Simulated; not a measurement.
## Bands by layer and vacuum level of monolayer T-CdI2

How far below the vacuum do the levels of monolayer T-CdI2 lie, and where along the normal do they sit?

Main program and level: unnamed code; DFT, PBEsol, plane-wave PAW, default files, scalar-relativistic, in the first sound run; inputs show where later runs differ.

Report form: the programs' logs are mostly left out.

## Step 1: Set-up

The cell holds 3 atoms: 2 I and 1 Cd. Cell: a = 4.244 Å, b = 4.244 Å, c = 18.419 Å, α = 90.0°, β = 90.0°, γ = 120.0°. It derives from CdI2. How the cell was made: sheets cut from a layered crystal; 1 sheet. Regions: L1, 1 atom (1 I); L2, 1 atom (1 Cd); L3, 1 atom (1 I). Vacuum lies along c.

## Step 2: Relaxing the atoms

The cut or typed positions aren't at rest, and spectra shift with geometry, so the relaxation comes first. A dispersion term is on.

input.yaml

```yaml
crystal:
  lattice:
    - [4.244, 0.0, 0.0]
    - [-2.122, 3.675411814, 0.0]
    - [0.0, 0.0, 18.4185256]
  atoms:
    - { symbol: I, position: [0.333333333, 0.666666667, 0.592801283] }
    - { symbol: Cd, position: [0.0, 0.0, 0.5] }
    - { symbol: I, position: [0.666666667, 0.333333333, 0.407198717] }
kpoints:
  mp_grid: { grid: [6, 6, 1] }
scf:
  occupations: { method: fermi_dirac, width: 0.02 }
  n_extra_bands: 8
hamiltonian:
  xc: pbesol
  pseudopotentials: { kind: paw }
  dispersion: d3bj
output:
  forces: true
  write_potential: true
  volumetric_format: []
relax:
  f_tol: 0.03
  max_steps: 45
```

Run with:

```bash
$ dft run input.yaml --threads 4 --pin off --max-ram 10240MiB --backend cpu --events-out ev --progress --plain --runs-dir out
```

Elapsed: 3.2 s, on 4 threads of Intel Xeon Platinum 8488C (Sapphire Rapids), shared host; peak memory 0.67 GiB; 11 s of CPU time.

Relaxation path:

```csv
step,energy less that of the first step (eV),largest force component (eV/Å)
1,0.0000,0.1340
2,-0.0018,0.0986
3,-0.0036,0.0038
```

Forces are held to the 12 operations that the run works with; a distortion that breaks them can't arise in this run.

The atoms that moved most (Å):

```csv
atom,dx,dy,dz,length
I1,0.000,0.000,-0.026,0.026
I3,0.000,0.000,0.026,0.026
```

Final coordinates:

```xyz
3
Lattice="4.2440 0.0000 0.0000 -2.1220 3.6754 0.0000 0.0000 0.0000 18.4185" Properties=species:S:1:pos:R:3
I     0.0000    2.4503   10.8927
Cd    0.0000    0.0000    9.2093
I     2.1220    1.2251    7.5258
```

Numbers from this step:

```yaml
free_energy: -23050.9219 eV
fermi_energy: -0.4658 eV
symmetry_operations: 12
gap_on_the_k_mesh: 2.506 eV
ionisation_potential_upper_face: 6.345 eV
upper_vacuum_level_less_the_lowest_empty_level_kohn_sham_affinity: 3.840 eV
ionisation_potential_lower_face: 6.345 eV
```

The relaxation ends 1.2 meV an atom lower, with a largest force component of 0.0038 eV/Å.

## Step 3: Bands by layer

The main run: bands along the zone's path, the projected DOS and the planar potential.

input.yaml

```yaml
crystal:
  lattice:
    - [4.2440000002, 0.0, 0.0]
    - [-2.1220000001, 3.6754118138, 0.0]
    - [0.0, 0.0, 18.4185256]
  atoms:
    - { symbol: I, position: [0.3333333333, 0.6666666667, 0.5913984193] }
    - { symbol: Cd, position: [0.0, 0.0, 0.5] }
    - { symbol: I, position: [0.6666666667, 0.3333333333, 0.4086015807] }
kpoints:
  mp_grid: { grid: [6, 6, 1] }
scf:
  occupations: { method: fermi_dirac, width: 0.02 }
  n_extra_bands: 8
hamiltonian:
  xc: pbesol
  pseudopotentials: { kind: paw }
output:
  forces: true
  write_potential: true
  volumetric_format: []
  efg: { contact_densities: true }
  dos:
    projected: true
    de: 0.05
    e_range: [-30, 12]
    method: { smearing: { sigma: 0.12, scheme: gaussian } }
  eigenstates:
    kpoints:
      - [0.33333333, 0.33333333, 0.0]
      - [0.31666667, 0.31666667, 0.0]
      - [0.3, 0.3, 0.0]
      - [0.28333333, 0.28333333, 0.0]
      - [0.26666667, 0.26666667, 0.0]
      - [0.25, 0.25, 0.0]
      # [... 40 more points ...]
      - [0.36666667, 0.26666667, 0.0]
      - [0.35, 0.3, 0.0]
    e_range: [-8.0, 6.0]
    unfold:
      supercell_matrix: [[1, 0, 0], [0, 1, 0], [0, 0, 1]]
      layers:
        axis: 3
        edges: [0.191429, 0.431451, 0.467424, 0.532576, 0.568549, 0.808571]
```

Wall time 6.2 s (4 threads); peak memory 0.76 GiB.

Numbers from this step:

```
free energy                                                         : -23050.2935 eV
zero of energy                                                      : valence-band maximum
share of occupied states in no projected shell                      : 0.0096 of the occupied states in the window
upper vacuum level less the lowest empty level (Kohn–Sham affinity) : 3.839 eV
```

A(k,E), total over k along the path and E. Zero: valence-band maximum.

Ten even steps from '0' (0.0 eV⁻¹) to '9' (5.7 eV⁻¹), each cell a mean:
```
443334433369997444322233313444
000011244321012210110000121000
000000000220002222111222100000
000000000002220000000000000000
000000111000000010000000000000
222222101222122212220000001222
000000000000100000001222220000
000000000000000000000000000000
000000000000000000000000000000
000000000000000000000000000000
000000000123332111110000000000
433233455567777533344444544334
122234324653234565421100001111
002221243000000022234455543200
543334200000000001210000002345
232210000000000000012221122232
000001222222222222210001100000
222221000000000000012222222222
000000000000000000000000000000
000000000000000000000000000000
000000000000000000000000000000
000000000000000000000000000000
```
Columns: k along the path (Å⁻¹) from 0 to 2.34; rows upwards: E (eV) from -6.44 to 6.35.

A(k,E), top over k along the path and E. Zero: valence-band maximum.

Ten even steps from '_' (0.00 eV⁻¹) to '@' (1.53 eV⁻¹), each cell a mean:
```
====------====------++%%%%%%**==++==----------====..--======
________....::==++--::..____::::..__......______..::..______
__________________::::______::::::::::..::::::::..__________
______________________::::::________________________________
____________......__________________________________________
::::::::::....____..::......::::....::..____________..::::::
________________________________________..::::::::..________
____________________________________________________________
____________________________________________________________
____________________________________________________________
__________________..::======--::::::......__________________
====------==****####%%@@@@@@@@##======++++**********++======
..::----==++==--++%%**------++**####++--....________..::::..
__..----::..--++--______________--::::==++++++++++++--::..__
**++----====--____________________..::..____________::--++**
------::..____________________________..::::::..::::::------
__________..::::::::::::::::::::::::::..____......__________
::::::::..____________________________....::::::::::::::::..
____________________________________________________________
____________________________________________________________
____________________________________________________________
____________________________________________________________
```
Columns: k along the path (Å⁻¹) from 0 to 2.34; rows upwards: E (eV) from -6.44 to 6.35.

A(k,E), middle over k along the path and E. Zero: valence-band maximum.

Ten even steps from '_' (0.00 eV⁻¹) to '@' (1.07 eV⁻¹), each cell a mean:
```
%%##**++++++==--::::==@@@@@@**::::::::::::::------..==##%%%%
______......::====--::______::::..____..________..::..______
__________________....______..::::::..............__________
______________________......________________________________
____________..::::..____________..__________________________
------------::....::--::::::--::::------..__________::------
________________________..____________..::----------..______
____________________________________________________________
____________________________________________________________
____________________________________________________________
______________________......________________________________
::::::....::::::::::::::::::--::....::::::::------::::::::::
..........::....::--::......::----::::....____________......
____........::--::______________........::------==--::..____
------------::______________________::..____________..::----
::::::....____________________________..::............::::::
________..::--------------------------::______..____________
--------::..__________________________..::------------------
____________________________________________________________
____________________________________________________________
____________________________________________________________
____________________________________________________________
```
Columns: k along the path (Å⁻¹) from 0 to 2.34; rows upwards: E (eV) from -6.44 to 6.35.

Peaks of A(k,E) at the labelled points: for each region the eleven nearest the zero at most, each over 6 % of that point's highest, and the highest may be left out; weight and spread sum the levels within three half widths or 0.3 eV, so near peaks share levels. Peaks of the spectral function, the first 40 of 67 rows:

```csv
point,weight on,E (eV),A (1/eV),weight near the peak,rms spread of levels (eV)
K,total,-3.78,4.009,1,0
K,total,-2.4,8.098,2,0
K,total,-2.06,4.449,1,0
K,total,-0.56,7.989,2,0
K,total,3.22,3.988,1,0
K,total,6.22,7.95,2,0
K,top,-3.78,0.882,0.219,0
K,top,-2.4,2.303,0.565,0
K,top,-2.06,1.577,0.363,0
K,top,-0.56,2.563,0.642,0
K,top,3.22,1.072,0.269,0
K,top,6.22,1.961,0.493,0
K,middle,-3.78,0.997,0.25,0
K,middle,-2.4,1.544,0.389,0
K,middle,-2.08,0.228,0.034,0
K,middle,-0.56,1.065,0.266,0
K,middle,3.22,1.096,0.275,0
K,middle,6.22,2.583,0.65,0
Γ,total,-3.32,3.966,1,0
Γ,total,-0.8,4.264,1,0
Γ,total,-0.3,8.452,4,0.155
Γ,total,0,8.499,2,0
Γ,total,2.92,3.99,1,0
Γ,total,4.4,4.034,1,0
Γ,total,6.06,7.997,4,0.099
Γ,total,6.22,9.268,4,0.099
Γ,top,-3.32,0.949,0.239,0
Γ,top,-0.8,1.296,0.3,0
Γ,top,-0.3,3,1.422,0.155
Γ,top,0,3.016,0.71,0
Γ,top,2.92,0.911,0.228,0
Γ,top,4.4,1.099,0.273,0
Γ,top,6.06,2.215,0.92,0.094
Γ,top,6.22,1.763,0.92,0.094
Γ,middle,-3.32,1.136,0.287,0
Γ,middle,-0.8,0.476,0.115,0
Γ,middle,-0.3,0.493,0.289,0.151
Γ,middle,0,0.742,0.178,0
Γ,middle,2.92,0.87,0.219,0
Γ,middle,4.4,0.521,0.129,0
```

The DOS has structure finer than the step of the table below, so its rows give means over 1 eV, whole bins alone (the curve runs from -13.8 to 7.39 eV). Peaks (eV: height): total -11.4: 12.3, -7.3: 30.0, -0.6: 8.87, 7.0: 9.44; I 5p -2.7: 2.68, -1.9: 4.25, -1.5: 5.27, -0.6: 8.53; Cd 4d -7.3: 29.3; I 5s -11.4: 11.7; Cd 5s -3.8: 1.38, 2.5: 0.397, 3.0: 1.75, 3.5: 1.32.

* holds the states left over by the projection beside any projected weight of its own. Table of DOS by E, zero at the valence-band maximum; means over each step; values in states/eV/cell:

```csv
E (eV),total,I 5p,Cd 4d,I 5s,Cd 5s,Cd 5p*
-13,0,0,0,0,0,0
-12,1.56,0.0132,0.0204,1.42,0.109,0.00209
-11,2.44,0.00962,0.0792,2.33,0.0177,0.00446
-10,0,0,0,0,0,0
-9,0,0,0,0,0,0
-8,0.895,0.0251,0.866,0.00314,3.3e-4,9.5e-4
-7,9.10,0.152,8.85,0.0909,0.00524,0.00663
-6,0,0,0,0,0,0
-5,0,0,0,0,0,0
-4,1.33,0.782,0.0176,0.0398,0.482,0.00845
-3,1.64,1.34,0.0142,0.0560,0.197,0.0397
-2,2.47,2.34,0.0221,0.00607,0.00977,0.0928
-1,3.96,3.80,0.0563,0.00607,0.0109,0.0887
0,2.60,2.52,0.0664,4.9e-4,0.00123,0.0131
1,0,0,0,0,0,0
2,0.0788,0.0276,1.5e-4,7.1e-4,0.0433,0.00700
3,1.72,0.647,0.00151,0.0330,0.877,0.164
4,0.244,0.0754,1.2e-4,0.00731,0.0987,0.0625
5,0.844,0.0216,5.1e-5,0.00286,0.0237,0.796
6,4.05,0.0979,5.5e-4,0.00304,0.0289,3.92
```

This run's widths, added to any smearing of the DOS itself: Gaussian 0.35 eV, Lorentzian 0.05 eV plus 0.03 an eV of depth. Intensity against binding energy, zero at the valence-band maximum; values in % of the maximum within 13 eV:

```csv
binding energy (eV),21.2 eV,40.8 eV,60 eV,1486.7 eV,5414.7 eV
-1,0.670,0.0769,0.0676,0.152,0.399
0,38.3,1.88,1.29,6.11,19.9
1,37.9,1.59,1.00,5.83,19.7
2,39.7,1.68,1.07,6.16,20.7
3,15.8,0.802,0.570,2.77,9.33
4,11.9,0.873,0.720,2.69,9.00
5,1.13,0.669,0.663,0.755,1.06
6,2.29,2.11,2.10,2.16,2.34
7,51.0,51.1,51.1,51.2,51.5
8,9.56,9.45,9.45,9.51,9.75
9,1.29,1.25,1.25,1.37,1.85
10,0.516,0.519,0.537,0.853,2.21
11,-,0.799,1.02,4.71,20.7
12,-,0.519,0.725,4.19,19.1
13,-,0.143,0.162,0.476,1.83
```

Maxima picked by a test of local sharpness, so broad peaks and shoulders can be missing; peaks within 0.45 eV of a curve's cut are left out. Valence peaks, by row:

```csv
photon energy (eV),binding energy (eV),height (% of the maximum within 13 eV),main shell,its share (%)
21.2,7.289,99.89,Cd 4d,96.37
21.2,3.639,23.48,I 5p,97.71
21.2,2.589,31.76,I 5p,98.77
21.2,1.489,57.26,I 5p,99.23
21.2,0.5389,100,I 5p,98.74
40.8,7.289,100,Cd 4d,99.86
40.8,0.5389,4.628,I 5p,73.64
60,7.289,100,Cd 4d,99.89
1487,11.44,12.57,I 5s,90.26
1487,7.289,100,Cd 4d,99.06
1487,3.639,5.054,I 5p,66.47
1487,2.589,4.999,I 5p,91.87
1487,1.489,8.71,I 5p,95.5
1487,0.5389,15.73,I 5p,91.93
5415,11.44,57.11,I 5s,97.05
5415,7.289,100,Cd 4d,96.17
5415,3.639,18.05,I 5p,64.94
5415,2.589,16.75,I 5p,95.68
5415,1.489,29.71,I 5p,97.68
5415,0.5389,51.87,I 5p,97.24
```

From the valence-band maximum. Planar mean, electrostatic potential against z:

```csv
z (Å),"planar mean, electrostatic potential (eV)"
0.0,6.35
0.5,6.35
1.0,6.35
1.5,6.35
2.0,6.35
2.5,6.35
3.0,6.35
3.5,6.34
4.0,6.34
4.5,6.34
5.0,6.32
5.5,6.22
6.0,5.78
6.5,3.80
7.0,0.266
7.5,0.185
8.0,-1.11
8.5,-1.28
9.0,-2.25
9.5,-2.05
10.0,-1.29
10.5,-0.921
11.0,0.178
11.5,0.527
12.0,4.33
12.5,5.90
13.0,6.25
13.5,6.32
14.0,6.34
14.5,6.34
15.0,6.35
15.5,6.35
16.0,6.35
16.5,6.35
17.0,6.35
17.5,6.35
18.0,6.35
```

Window up to 7.4 eV. Shell moments, by row:

```csv
element,shell,occupied states an atom,centre of occupied part (eV),rms width of occupied part (eV),centre up to the window's top (eV),rms width up to the window's top (eV)
I,5s,1.973,-11.16,1.499,-10.98,2.198
I,5p,5.486,-1.542,1.394,-1.124,1.992
Cd,5s,0.8327,-4.828,2.973,-0.2361,4.507
Cd,5p*,0.2568,-2.133,1.957,6.068,1.625
Cd,4d,9.992,-7.242,0.9295,-7.239,0.9513
```

Recipe: projected DOS times atomic cross section and asymmetry factor (linear light, 54.7° from the polarisation), occupied states only, Fermi edge at 300 K, a Lorentzian width of 0.05 eV growing by 0.03 eV per eV of binding energy, and a resolution of 0.35 eV. Each atom is damped by exp[−depth/(λ cos θ)], θ = 60° from the normal, λ from the universal curve. Curves are cut 10 eV under the photon energy, above any shell that the free atom's threshold puts out of reach, or at the lower edge of the window: 10.4 eV at 21.2 eV, 13.8 eV at 40.8 eV, 13.8 eV at 60 eV, 13.8 eV at 1486.7 eV and 13.8 eV at 5414.7 eV. A star in tables and legends marks shells that hold the states left over by the projection (1.0 % of the filled ones), a stand-in for orbitals that the files don't project on. Matrix elements of the solid and inelastic losses aren't modelled, nor non-dipole terms, which matter above 3 keV.

Share of each shell in the spectrum's area (%), by photon energy:

```csv
shell,21.2 eV,40.8 eV,60 eV,1486.7 eV,5414.7 eV
I 5s,0.0,0.7,1.4,10.0,25.1
I 5p,69.8,7.1,4.0,22.0,39.4
Cd 5s,0.0,0.1,0.1,0.8,2.0
Cd 4d,30.1,92.2,94.5,67.1,33.4
```

[end of part 1 of 2]

[Logs are printed without paths, hosts, clocks, repeated set-up lines and the standing remarks that a program may print on its own settings, such as how far it seeks lower states.]

[Hosts, paths, dates, database ids (printed as entryN), source tags and the programs' standing remarks are cut or masked in the printed files.]

[Maps of the electrostatic potential energy from the program leave out the sawtooth potential of an applied field or a dipole correction, so their vacuum need not be flat; work functions include it.]
